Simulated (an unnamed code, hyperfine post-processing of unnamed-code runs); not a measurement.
# LiFeP2O7: paramagnetic NMR shifts, part 2 of 2

How far does Fe shift the 7Li, 31P and 17O resonances of LiFeP2O7 at 320 K?

DFT, PBEsol+U, plane-wave PAW, default files, collinear spin, scalar-relativistic.

So far, absolute magnetization (μB): step 2 (all moments parallel) 10.0.

**3. Reversing single moments**

Above the ordering point the moments are not free: their couplings set the Weiss constant, which scales every shift. Reversing one ion measures these couplings, and shows at once how much of each shift that ion sends.

Input file input.yaml:

```yaml
crystal:
  lattice:
    - [6.36399, 0.0, 0.0]
    - [0.902237, 6.361552, 0.0]
    - [2.69344, 0.277591, 6.407176]
  atoms:
    - { symbol: Fe, position: [0.9009938025, 0.3533614279, 0.2234844767], spin: -3.9 }
    - { symbol: Fe, position: [0.0990061975, 0.6466385721, 0.7765155233], spin: 3.9 }
    - { symbol: P, position: [0.7887675693, 0.8662635104, 0.2261537258] }
    - { symbol: P, position: [0.2112324307, 0.1337364896, 0.7738462742] }
    - { symbol: P, position: [0.6587939517, 0.613804825, 0.6384256328] }
    - { symbol: P, position: [0.3412060483, 0.386195175, 0.3615743672] }
    - { symbol: O, position: [0.0602825646, 0.9669815398, 0.7685834862] }
    - { symbol: O, position: [0.7852584452, 0.6911284254, 0.7611220198] }
    - { symbol: O, position: [0.9458219255, 0.6665644092, 0.1169127899] }
    - { symbol: O, position: [0.4077139217, 0.6006278636, 0.7777742075] }
    - { symbol: O, position: [0.5922860783, 0.3993721364, 0.2222257925] }
    - { symbol: O, position: [0.7793846014, 0.4124132818, 0.5240957836] }
    - { symbol: O, position: [0.6533909657, 0.7968161244, 0.4648901813] }
    - { symbol: O, position: [0.0541780745, 0.3334355908, 0.8830872101] }
    - { symbol: O, position: [0.2147415548, 0.3088715746, 0.2388779802] }
    - { symbol: O, position: [0.3466090343, 0.2031838756, 0.5351098187] }
    - { symbol: O, position: [0.9397174354, 0.0330184602, 0.2314165138] }
    - { symbol: O, position: [0.3888808343, 0.0525939798, 0.8624989802] }
    - { symbol: O, position: [0.6111191657, 0.9474060202, 0.1375010198] }
    - { symbol: O, position: [0.2206153986, 0.5875867182, 0.4759042164] }
    - { symbol: Li, position: [0.2977172785, 1.0069646326, 0.160367808] }
    - { symbol: Li, position: [0.7022827215, -0.0069646326, 0.839632192] }
magnetization:
  spin_polarized: true
kpoints:
  mp_grid: { grid: [4, 3, 3] }
scf:
  lower_state_search: "off"
  occupations: { method: fermi_dirac, width: 0.02 }
hamiltonian:
  xc: pbesol
  hubbard: [{ species: Fe, l: d, u_eff: 4 }]
output:
  efg:
    contact_densities: true
    quadrupole_moments_barn: { O: -0.02558, Li: -0.0401 }
  forces: false
```

Run with:

```sh
> dft run input.yaml --threads 8 --pin off --max-ram 16384MiB --backend cpu --events-out ev --progress --plain --runs-dir out
```

Output:

```text
[a pick of lines, long numbers rounded; other set-up, energy and force rows are left out]
[...]
atom   1  Fe V_zz =    -3.824744   η = 0.9755   by run symmetry: allowed
[...]
atom   2  Fe V_zz =    -3.824803   η = 0.9756   by run symmetry: allowed
[...]
atom   3  P  V_zz =    +5.100488   η = 0.6443   by run symmetry: allowed
[...]
atom   4  P  V_zz =    +5.100514   η = 0.6443   by run symmetry: allowed
[...]
atom   5  P  V_zz =    +5.592510   η = 0.0694   by run symmetry: allowed
[...]
atom   6  P  V_zz =    +5.592515   η = 0.0694   by run symmetry: allowed
[...]
atom   7  O  V_zz =    +9.570686   η = 0.2955   by run symmetry: allowed   C_q = -5.9197 MHz
[...]
atom   8  O  V_zz =    +9.963338   η = 0.2610   by run symmetry: allowed   C_q = -6.1625 MHz
[...]
atom   9  O  V_zz =    +8.955233   η = 0.8466   by run symmetry: allowed   C_q = -5.5390 MHz
[...]
atom  12  O  V_zz =    +9.413175   η = 0.4794   by run symmetry: allowed   C_q = -5.8223 MHz
[...]
atom  13  O  V_zz =   +13.855087   η = 0.2964   by run symmetry: allowed   C_q = -8.5697 MHz
[...]
atom  14  O  V_zz =    +8.955223   η = 0.8466   by run symmetry: allowed   C_q = -5.5390 MHz
[...]
atom  15  O  V_zz =    +9.963401   η = 0.2610   by run symmetry: allowed   C_q = -6.1626 MHz
[...]
atom  16  O  V_zz =   +13.855093   η = 0.2964   by run symmetry: allowed   C_q = -8.5697 MHz
[...]
atom  17  O  V_zz =    +9.570753   η = 0.2955   by run symmetry: allowed   C_q = -5.9197 MHz
[...]
atom  18  O  V_zz =    +8.507664   η = 0.2363   by run symmetry: allowed   C_q = -5.2622 MHz
[...]
atom  19  O  V_zz =    +8.507678   η = 0.2363   by run symmetry: allowed   C_q = -5.2622 MHz
[...]
atom  20  O  V_zz =    +9.413109   η = 0.4794   by run symmetry: allowed   C_q = -5.8222 MHz
[...]
atom  21  Li V_zz =    -0.107772   η = 0.9552   by run symmetry: allowed   C_q = +0.1045 MHz
[...]
atom  22  Li V_zz =    -0.107773   η = 0.9552   by run symmetry: allowed   C_q = +0.1045 MHz
[...]
Occupation matrices written to <dir>
```

The job ended after 26 s (8 threads of Arm Neoverse V1, shared host; peak memory 1.8 GiB).

The parallel state has -20122.6205 eV at zero smearing. Each flip reverses one ion with all its periodic images. It gives an energy and, by half the change of the contact field, the share of that set of ions in each shift at 320 K (ppm; atoms of one site can get unlike shares):

| atom reversed | energy (eV) | change (meV) | Li | P(1) | P(2) | O(1) | O(2) | O(3) | O(4) |
| --- | --- | --- | --- | --- | --- | --- | --- | --- | --- |
| Fe1 | -20122.6537 | -33.2 | 31 / 164 | 1200 / 5730 | 5030 / 12500 | 401 / 25100 | 549 / 26800 | 17600 / 22500 | 696 / 31500 |

In mean-field theory Θ = ΔE (S + 1) / (6 S k_B): Θ = -90 K. Couplings between an ion and its own images are missing, but in this cell they lie beyond the nearest magnetic neighbours. Θ = 0 is used for the shifts.

**4. Other levels of theory**

Spin transfer to the ligands hangs on how far the functional delocalises the open shell, so other levels show how much the fields depend on it.

Contact fields (T) with all moments parallel; times on 8 threads of Arm Neoverse V1, shared host. Each level takes the cutoff that its files ask for.

| level | moment (μB) | time | Li | P(1) | P(2) | O(1) | O(2) | O(3) |
| --- | --- | --- | --- | --- | --- | --- | --- | --- |
| PBEsol +U Fe 4 eV | 10.00 | 27 s | 0.0397 | 1.41 | 3.58 | 5.21 | 5.59 | 8.18 |
| r2SCAN +U Fe 2.5 eV | 10.00 | 37 s | 0.0279 | 1.26 | 3.46 | 6.13 | 6.42 | 9.37 |
| PBEsol +U Fe 3 eV | 10.00 | 23 s | 0.0427 | 1.46 | 3.69 | 5.42 | 5.78 | 8.51 |

**5. From fields to shifts**

The shift is δ = B · g μB (S + 1) / (3 k_B (T − Θ)) with g = 2; at 320 K and Θ = 0 K one tesla gives 4898 ppm. The anisotropy is a sum over point dipoles on the Fe ions, scaled alike; on atoms bound to Fe, spin in their own p shell adds an anisotropy that this leaves out.

| site | nucleus | δ_iso (ppm) | with the calculated Θ | reduced anisotropy (ppm) | asymmetry |
| --- | --- | --- | --- | --- | --- |
| Li | 7Li | 195 | 152 | 1310 | 0.28 |
| P(1) | 31P | 6930 | 5410 | 1910 | 0.59 |
| P(2) | 31P | 17500 | 13700 | -1650 | 0.59 |
| O(1) | 17O | 25500 | 19900 | 5860 | 0.14 |
| O(2) | 17O | 27400 | 21400 | 5500 | 0.08 |
| O(3) | 17O | 40100 | 31300 | -4670 | 0.66 |
| O(4) | 17O | 32200 | 25200 | 6300 | 0.12 |
| O(5) | 17O | 30000 | 23400 | 5830 | 0.17 |
| O(6) | 17O | 1510 | 1180 | -821 | 0.34 |
| O(7) | 17O | 340 | 265 | -821 | 0.74 |

The reduced anisotropy is δ_zz − δ_iso, with zz the principal value farthest from δ_iso. The Weiss constant adds its own doubt: exchange couplings from semilocal functionals with a U can miss even their sign, and a Θ lower by 100 K would lower every shift by 24 %.

7Li MAS at 2.35 T (38.9 MHz), 30 kHz, 320 K; contact and dipolar shift alone, no orbital or quadrupolar part; lines under 1.5 % of the strongest are left out. Lines of the NMR spectrum (strongest = 100):

| position (ppm) | label | intensity |
| --- | --- | --- |
| -1348.2 | Li -2 | 2.3 |
| -576.8 | Li -1 | 28 |
| 194.7 | Li centre | 100 |
| 966.1 | Li +1 | 17 |
| 1737.5 | Li +2 | 6.7 |

31P MAS at 2.35 T (40.5 MHz), 30 kHz, 320 K; contact and dipolar shift alone, no orbital or quadrupolar part; lines under 1.5 % of the strongest are left out. Lines of the NMR spectrum (strongest = 100):

| position (ppm) | label | intensity |
| --- | --- | --- |
| 4709.2 | P(1) -3 | 2.8 |
| 5449.1 | P(1) -2 | 13 |
| 6189.1 | P(1) -1 | 64 |
| 6929.1 | P(1) centre | 78 |
| 7669.1 | P(1) +1 | 40 |
| 8409.1 | P(1) +2 | 21 |
| 9149.1 | P(1) +3 | 4.9 |
| 15294.2 | P(2) -3 | 2.9 |
| 16034.2 | P(2) -2 | 16 |
| 16774.2 | P(2) -1 | 38 |
| 17514.1 | P(2) centre | 100 |
| 18254.1 | P(2) +1 | 57 |
| 18994.1 | P(2) +2 | 9.3 |
| 19734.1 | P(2) +3 | 1.7 |

**6. What came out**

```json
{
 "spin of Fe": "2.50",
 "Weiss constant, mean field (rough, not used)": "-90 K",
 "7Li contact shift at 320 K, Θ = 0 K": "195 ppm",
 "31P contact shift at 320 K, Θ = 0 K": "6930, 17500 ppm",
 "17O contact shift at 320 K, Θ = 0 K": "25500, 27400, 40100, 32200, 30000, 1510, 340 ppm"
}
```

In words: At 320 K the Fe moments shift 7Li on Li by 195 ppm, 31P on P(1) by 6930 ppm, 31P on P(2) by 17500 ppm, 17O on O(1) by 25500 ppm, 17O on O(2) by 27400 ppm and 17O on O(3) by 40100 ppm, scaled with a pure Curie law. No measured Weiss constant is at hand, and the one from single flips is too rough to scale with, so the shifts are given for a pure Curie law; each 30 K of Θ would move them by about 9 %. The calculated Θ of -90 K would multiply them by 0.78. Over the levels shown that keep the moment, the field at Li runs from 0.0279 T (r2SCAN +U Fe 2.5 eV) to 0.0427 T (PBEsol +U Fe 3 eV). 1 further run of this session (trial settings, or flips that did not finish) is not shown. All this holds only well above the ordering temperature and the strongest exchange, neither of which is computed. The orbital (chemical) shift and the pseudocontact shift from g anisotropy are not included. For anions bound to the magnetic ion the point-dipole anisotropy lacks the spin in their own p orbitals, and their lines are broad and relax fast. On O(6) and O(7) total and valence fields differ by over a quarter of the total (by up to 1.7 times the total); that core part hangs on the functional and on the program's treatment of the cores, and where it exceeds the total neither size nor sign of the shift is settled. The dipole sum is for a spherical crystallite; bulk susceptibility, which broadens real lines, and quadrupolar couplings are left out.

[Logs are printed without paths, hosts, clocks, repeated set-up lines and the standing remarks that a program may print on its own settings, such as how far it seeks lower states.]

[Hosts, paths, dates, database ids (printed as entryN), source tags and the programs' standing remarks are cut or masked in the printed files.]
